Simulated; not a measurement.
# Quasiparticle gap of CeO2 (Fm-3m), part 2 of 3

How far does one-shot GW move the PBE gap of CeO2 (Fm-3m)?

PBE, then G0W0 on it, plane waves, PAW. Known limits of the many-body steps: finite bands, screening cutoff and k mesh; no spin-orbit coupling in G0W0; no spin polarisation.

So far. Step 2 (Bands along the symmetry lines): Over mesh and path the gap is 1.958 eV, from k = (0.263, 0.263, 0.525) to k = (0.500, 0.500, 0.500). The least direct gap found is 2.056 eV, at k = (0.263, 0.263, 0.525). On the 8×8×8 mesh alone the same run gives 1.968 eV, so that mesh misses an edge of PBE: 1.968 − 1.958 = +0.010 eV. The pressure in this cell is 6 GPa; the cell is kept.

In doubt: the elements are of a kind flagged for part-filled d or f shells, though by formal charges that shell is empty here, so the flag may not apply; the elements are of a kind flagged for part-filled d or f shells, though by formal charges that shell is empty here, so the flag may not apply; the elements are of a kind flagged for part-filled d or f shells, though by formal charges that shell is empty here, so the flag may not apply.

## Step 3: One-shot GW

G0W0 replaces the xc potential by a self-energy built once from the orbitals of the start. Levels are corrected in the window of bands that the input names, at points of the mesh.

This step: G0W0 on PBE, plane waves, PAW; PAW set soft_1.

File input.yaml:

```yaml
crystal:
  lattice:
    - [0.0, 2.70365, 2.70365]
    - [2.70365, 0.0, 2.70365]
    - [2.70365, 2.70365, 0.0]
  atoms:
    - { symbol: Ce, position: [0.0, 0.0, 0.0] }
    - { symbol: O, position: [0.25, 0.25, 0.25] }
    - { symbol: O, position: [0.75, 0.75, 0.75] }
kpoints:
  mp_grid: { grid: [6, 6, 6] }
hamiltonian:
  xc: pbe
  pseudopotentials: { kind: paw, paw: { folder: soft_1 } }
scf:
  occupations: { method: fixed }
gw:
  n_empty_bands: 253
  ecut_chi: 200.0
  qp_bands: [v2, c2]
  qp_kpoints: band_edges
  screening: { model: contour_deformation }
```

The run is started by

```sh
dft run input.yaml --threads 3 --pin off --max-ram 92160MiB --backend cuda --events-out ev --progress --plain --runs-dir out --devices 1 --max-vram 13GiB
```

Numbers of over 12 decimals in the logs are rounded to 6 here.

The program printed:

```text
GPUs: using 1 of 1 available (devices: 1).
[...]
GPU FFT provider: cuFFT
GPU libraries: cuBLAS 13.8.2, cuFFT 12.4.0, cuSOLVER 12.3.4
Crystal: 3 atoms, lattice volume = 39.526 Å³
Basis set: ecut = 420 eV, 749 PW (Γ)
Bands: 16, of which v1, the nominal top of the filled ones, is band 12 counted from 1 (11 counted from 0)
Symmetry: 48 space group operations
[...]
k-points: 16 of 216
[...]
GPU buffer pool allocated for 19683 grid points (all kernels)
[...]
SCF iter   1: F=—  HF=-7716.061747 eV  |F-HF|=—  |Δ(HF+E_count)|=         —  Δρ=4.82e-2  dr2=6.40e-1  ethr=3.10e-3  ⟨swp⟩=4.0  Hψ=1022  notcnv=0  defer=17
[...]
SCF iter   8: F=-7716.016495 eV  HF=-7716.016495 eV  |F-HF|=2.28e-8  |Δ(HF+E_count)|=   1.15e-7  Δρ=7.72e-6  dr2=3.03e-8  ethr=4.17e-10  ⟨swp⟩=5.8  Hψ=998  notcnv=0
SCF 1 converged in 8 iterations: F = -7716.016495 eV  dr2 = 3.03e-8
[...]
NSCF: frozen V_eff on 16 k-points, pencils in batches of 32, up to order 64
the band table was solved once the SCF had ended and its energy, with any forces and stress, was formed, with the checks that follow a solve (1534 applications of the Hamiltonian). They found nothing against the state; the energy, forces and stress were not computed again (output.eigenvalues in the input reference)
[...]
NSCF: frozen V_eff on 16 k-points
G₀W₀ screening: q 1/16
[... further progress lines ...]
[...]
SCF converged after 8 iterations
Free energy (F): -7716.016495 eV
[...]
Internal energy: -7716.016495 eV  (E = F + TS)
E sigma→0 (E₀):  -7716.016495 eV
Fermi energy:    10.732522 eV
[...]
--- Band table (eV; the first three rows and the last of 16) ---
  k-point 0: bands = [... 8 lower, 6.9568, 10.2227, 10.2227, 10.2227, 13.1432, 13.1432, 13.1432, 13.3961]
  k-point 1: bands = [... 8 lower, 7.6312, 9.9982, 10.1314, 10.1314, 13.1149, 13.1149, 13.1456, 13.4282]
  k-point 2: bands = [... 8 lower, 8.9174, 9.7371, 10.0317, 10.0317, 13.0370, 13.0370, 13.0886, 13.1504]
  k-point 15: bands = [... 8 lower, 9.7130, 9.8897, 10.0783, 10.1820, 12.9046, 12.9851, 12.9950, 13.1496]
--- G₀W₀: contour deformation, 7 samples at zero and on the imaginary axis and 1 off it, 216 q-points, 253 empty bands' worth ---
  eigenvalues of the whole cell's RPA ε∞ on this k-mesh (on a slab, of 1 + 4πα/V) = 7.5922, 7.5922, 7.5922; static W/v taken at q = 0 is 0.131714
  bands read: the sum over 265 bands ends inside a degenerate multiplet in 3 slots, whose members it reads at an even weight; the widest, k=1: bands 265 to 266 (counted from 1) at 1/2 each
  gw.qp_kpoints: band_edges: 16 of 16 stored k-points solved, in 1 pass; an edge of the gap read off the rows below is read off those points alone
  `?` marks the rows in doubt; gw_qp.tsv's column doubts and the gw_qp event give each row's grounds
    ik  band        ε_KS         Σx   Σc(E_QP)       V_xc       Z   E_QP_lin       E_QP  E_QP is
     0    11     10.2227   -25.9571     3.1526   -22.8741  0.6715    10.2923    10.2925  root
     0    12     10.2227   -25.9571     3.1526   -22.8741  0.6715    10.2923    10.2925  root
     0    13     13.1432   -23.6621   -13.2291   -38.5726  0.5432    15.1237    14.8246  root ?
     0    14     13.1432   -23.6621   -13.2291   -38.5726  0.5432    15.1237    14.8246  root ?
     1    11     10.1314   -25.6074     3.3847   -22.2117  0.6731    10.1203    10.1204  root
     1    12     10.1314   -25.6074     3.3847   -22.2117  0.6731    10.1203    10.1204  root
     1    13     13.1149   -23.5377   -13.0471   -38.2693  0.5469    15.0906    14.7994  root ?
     1    14     13.1149   -23.5377   -13.0471   -38.2693  0.5469    15.0906    14.7994  root ?
     2    11     10.0317   -25.5288     3.5583   -21.9068  0.6743     9.9679     9.9681  root
     2    12     10.0317   -25.5288     3.5583   -21.9068  0.6743     9.9679     9.9681  root
     2    13     13.0370   -23.5552   -12.7456   -38.0059  0.5531    15.0242    14.7421  root ?
     2    14     13.0370   -23.5552   -12.7456   -38.0059  0.5531    15.0242    14.7421  root ?
     3    11     10.0479   -25.9106     3.4766   -22.4116  0.6740    10.0254    10.0254  root
     3    12     10.0479   -25.9106     3.4766   -22.4116  0.6740    10.0254    10.0254  root
     3    13     12.8147   -23.1984   -11.7037   -36.6457  0.5752    14.8039    14.5583  root ?
     3    14     13.0016   -23.6853   -12.6806   -38.0850  0.5544    15.0029    14.7206  root ?
     4    11     10.4210   -26.1407     3.1301   -23.0754  0.6755    10.4858    10.4859  root
     4    12     10.4210   -26.1407     3.1301   -23.0754  0.6755    10.4858    10.4859  root
     4    13     13.0563   -23.3855   -12.9503   -38.0395  0.5510    15.0465    14.7599  root ?
     4    14     13.1588   -23.6386   -13.1489   -38.4581  0.5435    15.1251    14.8293  root ?
     5    11     10.4179   -26.0729     3.3119   -22.7677  0.6785    10.4246    10.4246  root
     5    12     10.4535   -25.9414     3.5641   -22.3126  0.6809    10.3886    10.3888  root
     5    13     12.9849   -23.3491   -12.6933   -37.7639  0.5567    14.9847    14.7063  root ?
     5    14     13.0900   -23.6254   -12.6390   -37.9421  0.5517    15.0463    14.7676  root ?
     6    11     10.1013   -25.8608     3.5657   -22.2400  0.6762    10.0461    10.0463  root
     6    12     10.4960   -25.8666     3.9778   -21.7102  0.6854    10.3165    10.3174  root
     6    13     12.8741   -23.2485   -11.8141   -36.7837  0.5709    14.8434    14.5952  root ?
     6    14     12.9809   -23.6276   -12.6197   -37.9711  0.5561    14.9843    14.7045  root ?
     7    11      9.6913   -24.9855     3.9259   -20.8834  0.6710     9.5140     9.5152  root
     7    12     10.7085   -26.2952     3.5543   -22.6777  0.6854    10.6453    10.6454  root
     7    13     12.9126   -23.3165   -12.0695   -37.1035  0.5660    14.8872    14.6301  root ?
     7    14     13.0447   -23.6753   -12.7551   -38.1345  0.5521    15.0326    14.7487  root ?
     8    11      9.7538   -24.7938     3.8514   -20.7790  0.6706     9.5894     9.5904  root
     8    12     10.6169   -26.3146     3.1476   -23.2182  0.6794    10.6681    10.6682  root
     8    13     13.0199   -23.3961   -12.6803   -37.7826  0.5552    15.0040    14.7260  root ?
     8    14     13.1022   -23.5976   -13.0450   -38.3339  0.5472    15.0855    14.7934  root ?
     9    11     10.5756   -26.1790     3.5590   -22.5591  0.6831    10.5147    10.5149  root
     9    12     10.5756   -26.1790     3.5590   -22.5591  0.6831    10.5147    10.5149  root
     9    13     12.9139   -23.0746   -12.5890   -37.4047  0.5619    14.9277    14.6550  root ?
     9    14     13.0915   -23.6251   -12.4992   -37.7921  0.5527    15.0331    14.7592  root ?
    10    11     10.1568   -25.6862     3.9217   -21.6065  0.6797     9.9980     9.9988  root
    10    12     10.4391   -25.7249     4.1655   -21.3332  0.6856    10.2113    10.2128  root
    10    13     12.9270   -23.3452   -12.5046   -37.5850  0.5607    14.9350    14.6621  root ?
    10    14     12.9496   -23.5144   -12.1578   -37.3806  0.5624    14.9201    14.6580  root ?
    11    11      9.9312   -26.4854     3.6644   -22.8664  0.6665     9.9765     9.9766  root
    11    12     10.7256   -26.0711     4.0588   -21.8103  0.6902    10.5225    10.5236  root
    11    13     12.8828   -23.1895   -11.9224   -36.8264  0.5688    14.8474    14.5973  root ?
    11    14     13.0185   -23.7826   -12.6234   -38.1161  0.5539    15.0100    14.7284  root ?
    12    11     10.0383   -25.2269     4.5756   -20.3462  0.6767     9.7298     9.7332  root
    12    12     10.2111   -26.9944     3.2525   -23.9114  0.6683    10.3798    10.3806  root
    12    13     12.8540   -22.9878   -12.4684   -37.2139  0.5658    14.8806    14.6117  root ?
    12    14     12.9562   -23.7792   -12.4117   -37.9155  0.5583    14.9561    14.6809  root ?
    13    11     10.0180   -25.3755     3.9387   -21.2667  0.6771     9.8469     9.8479  root
    13    12     10.7325   -26.2843     3.6300   -22.5699  0.6865    10.6479    10.6481  root
    13    13     12.9211   -23.3542   -12.3239   -37.4049  0.5627    14.9145    14.6480  root ?
    13    14     13.0494   -23.6253   -12.6475   -37.9680  0.5531    15.0236    14.7445  root ?
    14    11      9.9870   -26.2997     3.6795   -22.6067  0.6724     9.9735     9.9735  root
    14    12     10.5871   -25.8841     4.1190   -21.5474  0.6881    10.3681    10.3695  root
    14    13     12.8772   -23.2100   -11.8988   -36.8264  0.5693    14.8446    14.5948  root ?
    14    14     13.0002   -23.7346   -12.5745   -38.0245  0.5554    14.9948    14.7155  root ?
    15    11     10.0783   -26.0712     3.9653   -22.0263  0.6721     9.9986     9.9988  root
    15    12     10.1820   -26.0898     3.9577   -22.0479  0.6739    10.0975    10.0977  root
    15    13     12.9046   -23.3733   -12.0332   -37.1234  0.5660    14.8777    14.6215  root ?
    15    14     12.9851   -23.8133   -12.4871   -38.0180  0.5564    14.9803    14.7026  root ?
```

It took 18 s on 1 × NVIDIA H100 80GB HBM3 (shared by 6 runs) with 3 threads of AMD EPYC 7R13 (Zen 3), shared host; peak memory 1.3 GiB; 19 s of CPU time.

This step gave:

| Property | Result |
| --- | --- |
| bands summed | 265 |
| RPA ε∞ on this mesh (eigenvalues) | 7.592, 7.592, 7.592 |
| plane waves in the screening matrix | 259 |
| q-points in the mesh | 216 |
| G0W0 gap over the corrected points | 3.890 eV |
| k of the valence top | 0, 0.1667, -0.1667 |
| k of the conduction bottom | 0, 0, -0.5 |
| starting gap on the mesh | 2.082 eV |
| Z at the valence top | 0.6794 |
| Z at the conduction bottom | 0.5752 |
| least direct G0W0 gap over the corrected points | 3.985 eV |

Over all 16 irreducible mesh points the G0W0 gap is 3.890 eV, from k = (0.000, 0.167, -0.167) to k = (0.000, 0.000, -0.500). The PBE gap of this run on the mesh is 2.082 eV. Other states bound it: the two that bound the G0W0 gap lie 2.198 eV apart in PBE, so state for state the correction is 3.890 − 2.198 = +1.692 eV, while gap against gap it is 3.890 − 2.082 = +1.808 eV. The start of this run differs from the step before in mesh (8×8×8 and 6×6×6). The program marks 32 of the 64 corrected levels as in doubt (Z under floor, energies apart), among them the conduction bottom.

Labels follow the order of the start: v1 is the top filled band, c1 the lowest empty one; levels that stay degenerate share a row, the window can cut a multiplet, doubted levels are not marked in this list, bands outside the window were not corrected, and the list may be a part of the corrected levels. Levels before and after the correction, in eV, zero at the valence-band top of each column:

```
           conduction bottom  valence top
Kohn-Sham               2.08         0.00
     G0W0               3.89         0.00
```

```
                         level  occupation  energy (eV)
Kohn-Sham     (0 0 -0.5) v2-v1           2       -0.685
Kohn-Sham        (0 0 -0.5) c1           0        2.082
Kohn-Sham        (0 0 -0.5) c2           0        2.269
Kohn-Sham  (0 0.167 -0.167) v2           2       -0.979
Kohn-Sham  (0 0.167 -0.167) v1           2       -0.116
Kohn-Sham  (0 0.167 -0.167) c1           0        2.287
Kohn-Sham  (0 0.167 -0.167) c2           0        2.370
     G0W0     (0 0 -0.5) v2-v1           2       -0.643
     G0W0        (0 0 -0.5) c1           0        3.890
     G0W0        (0 0 -0.5) c2           0        4.052
     G0W0  (0 0.167 -0.167) v2           2       -1.078
     G0W0  (0 0.167 -0.167) v1           2        0.000
     G0W0  (0 0.167 -0.167) c1           0        4.058
     G0W0  (0 0.167 -0.167) c2           0        4.125
```

The parts of the quasiparticle energy for the two states that bound the G0W0 gap, in eV on the run's own scale (QP = start + Σx + Σc − Vxc, with Σc at the quasiparticle energy):

```
             edge                       k  band   start       Σx       Σc      Vxc      Z      QP
      valence top  (0.000, 0.167, -0.167)    12  10.617  −26.315    3.148  −23.218  0.679  10.668
conduction bottom  (0.000, 0.000, -0.500)    13  12.815  −23.198  −11.704  −36.646  0.575  14.558
```

## Step 4: Spin-orbit coupling

This run has two-component orbitals with spin-orbit coupling.

This step: DFT, PBE with spin-orbit coupling, plane waves, PAW; PAW set soft_1.

File input.yaml:

```yaml
crystal:
  lattice:
    - [0.0, 2.70365, 2.70365]
    - [2.70365, 0.0, 2.70365]
    - [2.70365, 2.70365, 0.0]
  atoms:
    - { symbol: Ce, position: [0.0, 0.0, 0.0] }
    - { symbol: O, position: [0.25, 0.25, 0.25] }
    - { symbol: O, position: [0.75, 0.75, 0.75] }
kpoints:
  mp_grid: { grid: [8, 8, 8] }
  band_path:
    path:
      - [0.0, 0.0, 0.0]
      - [0.5, 0.0, 0.5]
      - [0.625, 0.25, 0.625]
      - [0.375, 0.375, 0.75]
      - [0.5, 0.5, 0.5]
      - [0.5, 0.25, 0.75]
      - [0.2625, 0.2625, 0.525]
    npoints: 1
hamiltonian:
  xc: pbe
  pseudopotentials: { kind: paw_fr, paw: { folder: soft_1 } }
scf:
  occupations: { method: fixed }
  n_extra_bands: 10
magnetization:
  noncollinear: true
  spin_orbit: true
output:
  eigenvalues: true
  forces: true
  stress: true
  write_density: true
  write_potential: true
  elf: true
  volumetric_format: npy
```

The program printed:

```text
[...]
GPUs: using 1 of 1 available (devices: 1).
[...]
non-collinear run that drives no moment, with spin-orbit: no starting moment large enough to seed its density (crystal.atoms[].spin), no starting occupations that ask for one, no magnetisation constraint and no magnetic field, so the semilocal B_xc is pinned to zero
[...]
GPU FFT provider: cuFFT
GPU libraries: cuBLAS 13.8.2, cuFFT 12.4.0, cuSOLVER 12.3.4
Crystal: 3 atoms, lattice volume = 39.526 Å³
Basis set: ecut = 420 eV, 749 PW (Γ), exchange–correlation on 54×54×54 points (8 copies of the dense FFT grid, shifted against one another)
Bands: 34, of which v1, the nominal top of the filled ones, is band 24 counted from 1 (23 counted from 0)
Symmetry: 48 space group operations + 48 with time reversal
[...]
k-points: 29 of 512
Projection manifold: j_resolved (fully-relativistic pseudo-atomic orbitals)
[...]
GPU buffer pool allocated for 19683 grid points (all kernels)
[...]
SCF iter   1: F=—  HF=-7721.975928 eV  |F-HF|=—  |Δ(HF+E_count)|=         —  Δρ=4.83e-2  dr2=6.34e-1  dr2_m=0.00e0 (ungated)  ethr=3.10e-3  |M|=0.00e0 ∫|m|=0.00e0 μB  |m|>n=0.0e0 m-floor=0.0e0 τ_xc=0.0e0  β_m=0.30  ⟨swp⟩=3.0  Hψ=2305  notcnv=0  defer=88
[...]
SCF iter  10: F=-7721.929836 eV  HF=-7721.929836 eV  |F-HF|=6.46e-11  |Δ(HF+E_count)|=   2.15e-8  Δρ=1.79e-6  dr2=7.72e-10  dr2_m=0.00e0 (ungated)  ethr=4.17e-10  |M|=0.00e0 ∫|m|=0.00e0 μB  |m|>n=0.0e0 m-floor=0.0e0 τ_xc=0.0e0  ⟨swp⟩=14.6  Hψ=3672  notcnv=0
SCF 1 converged in 10 iterations: F = -7721.929836 eV  dr2 = 7.72e-10
[...]
SCF converged after 10 iterations
Magnetization: |M| = 0.0000 μB,  M = (+0.0000, +0.0000, +0.0000) μB
Absolute magnetization: 0.0000 μB (∫|m|)
  site 0: m = (+0.0000, +0.0000, +0.0000) μB, |m| = 0.0000 μB  (R = 0.97 Å)
  site 1: m = (+0.0000, +0.0000, +0.0000) μB, |m| = 0.0000 μB  (R = 0.97 Å)
  site 2: m = (+0.0000, +0.0000, +0.0000) μB, |m| = 0.0000 μB  (R = 0.97 Å)
Free energy (F): -7721.929836 eV
[...]
Internal energy: -7721.929836 eV  (E = F + TS)
E sigma→0 (E₀):  -7721.929836 eV
Fermi energy:    10.840066 eV
[...]
--- Stress (GPa, compression-positive) ---
        5.790138       0.000000       0.000000
        0.000000       5.790138       0.000000
        0.000000       0.000000       5.790138
  P = ⅓ Tr σ = 5.7901 GPa (57.901 kbar)
--- Band table (eV; the first three rows and the last of 29) ---
  k-point 0: bands = [... 20 lower, 10.2328, 10.2328, 10.2328, 10.2328, 13.0305, 13.0305, 13.1511, 13.1511, ... 6 higher]
  k-point 1: bands = [... 20 lower, 10.1450, 10.1450, 10.1818, 10.1818, 13.0257, 13.0257, 13.1264, 13.1264, ... 6 higher]
  k-point 2: bands = [... 20 lower, 10.0202, 10.0202, 10.0965, 10.0965, 12.9755, 12.9755, 13.0942, 13.0942, ... 6 higher]
  k-point 28: bands = [... 20 lower, 10.0889, 10.0889, 10.1523, 10.1523, 12.7743, 12.7743, 12.9713, 12.9713, ... 6 higher]
```

The job ended after 7.5 s (1 × NVIDIA H100 80GB HBM3 (shared by 6 runs) with 3 threads; peak memory 0.97 GiB; 7.9 s of CPU time).

Numbers from this step:

* pressure: 5.790 GPa
* gap: 1.876 eV
* valence top at: k = (0.263, 0.263, 0.525)
* conduction bottom at: L
* least direct gap: 1.991 eV

Over mesh and listed points the gap is 1.876 eV, from k = (0.263, 0.263, 0.525) to k = (0.500, 0.500, 0.500). The least direct gap found is 1.991 eV, at k = (0.263, 0.263, 0.525). On the 8×8×8 mesh alone the same run gives 1.886 eV, so that mesh misses an edge of PBE+SOC: 1.886 − 1.876 = +0.010 eV. The pressure in this cell is 6 GPa; the cell is kept. PBE+SOC against PBE: 1.876 − 1.958 = −0.082 eV, with the same mesh, set of files (read in its fully relativistic form for the spin-orbit run) and cutoff, and both edges at the same k points. The spin-orbit run sees mesh and listed points alone, so its gap is an upper bound: the coupling can move an edge off these points, and the change over the zone, its sign included where it is small, is not known.

[end of part 2 of 3]

[Paths, hosts, dates, memory and timing lines, banners, echoed tables and standing remarks are left out of the program output.]

[Logs are printed without paths, hosts, clocks, repeated set-up lines and the standing remarks that a program may print on its own settings, such as how far it seeks lower states.]

[Runs of the session that timed out or met a known fault of the program may be left out.]

[Cells called generated may have been cut or substituted from an entry of the Crystallography Open Database or the Materials Project.]

[Hosts, paths, dates, database ids (printed as entryN), source tags and the programs' standing remarks are cut or masked in the printed files.]

[Where an RPA ε∞ is given, it is that of the G0W0 mesh and is not shown converged in it. Names of k-points follow the symmetry that the program found, which can be lower than the space group named. Band edges on a path are those of the sampled points; other points can move an edge, and change direct to indirect where valleys lie close.]

[Hybrid gaps are those of their k-mesh and are not shown converged in it.]
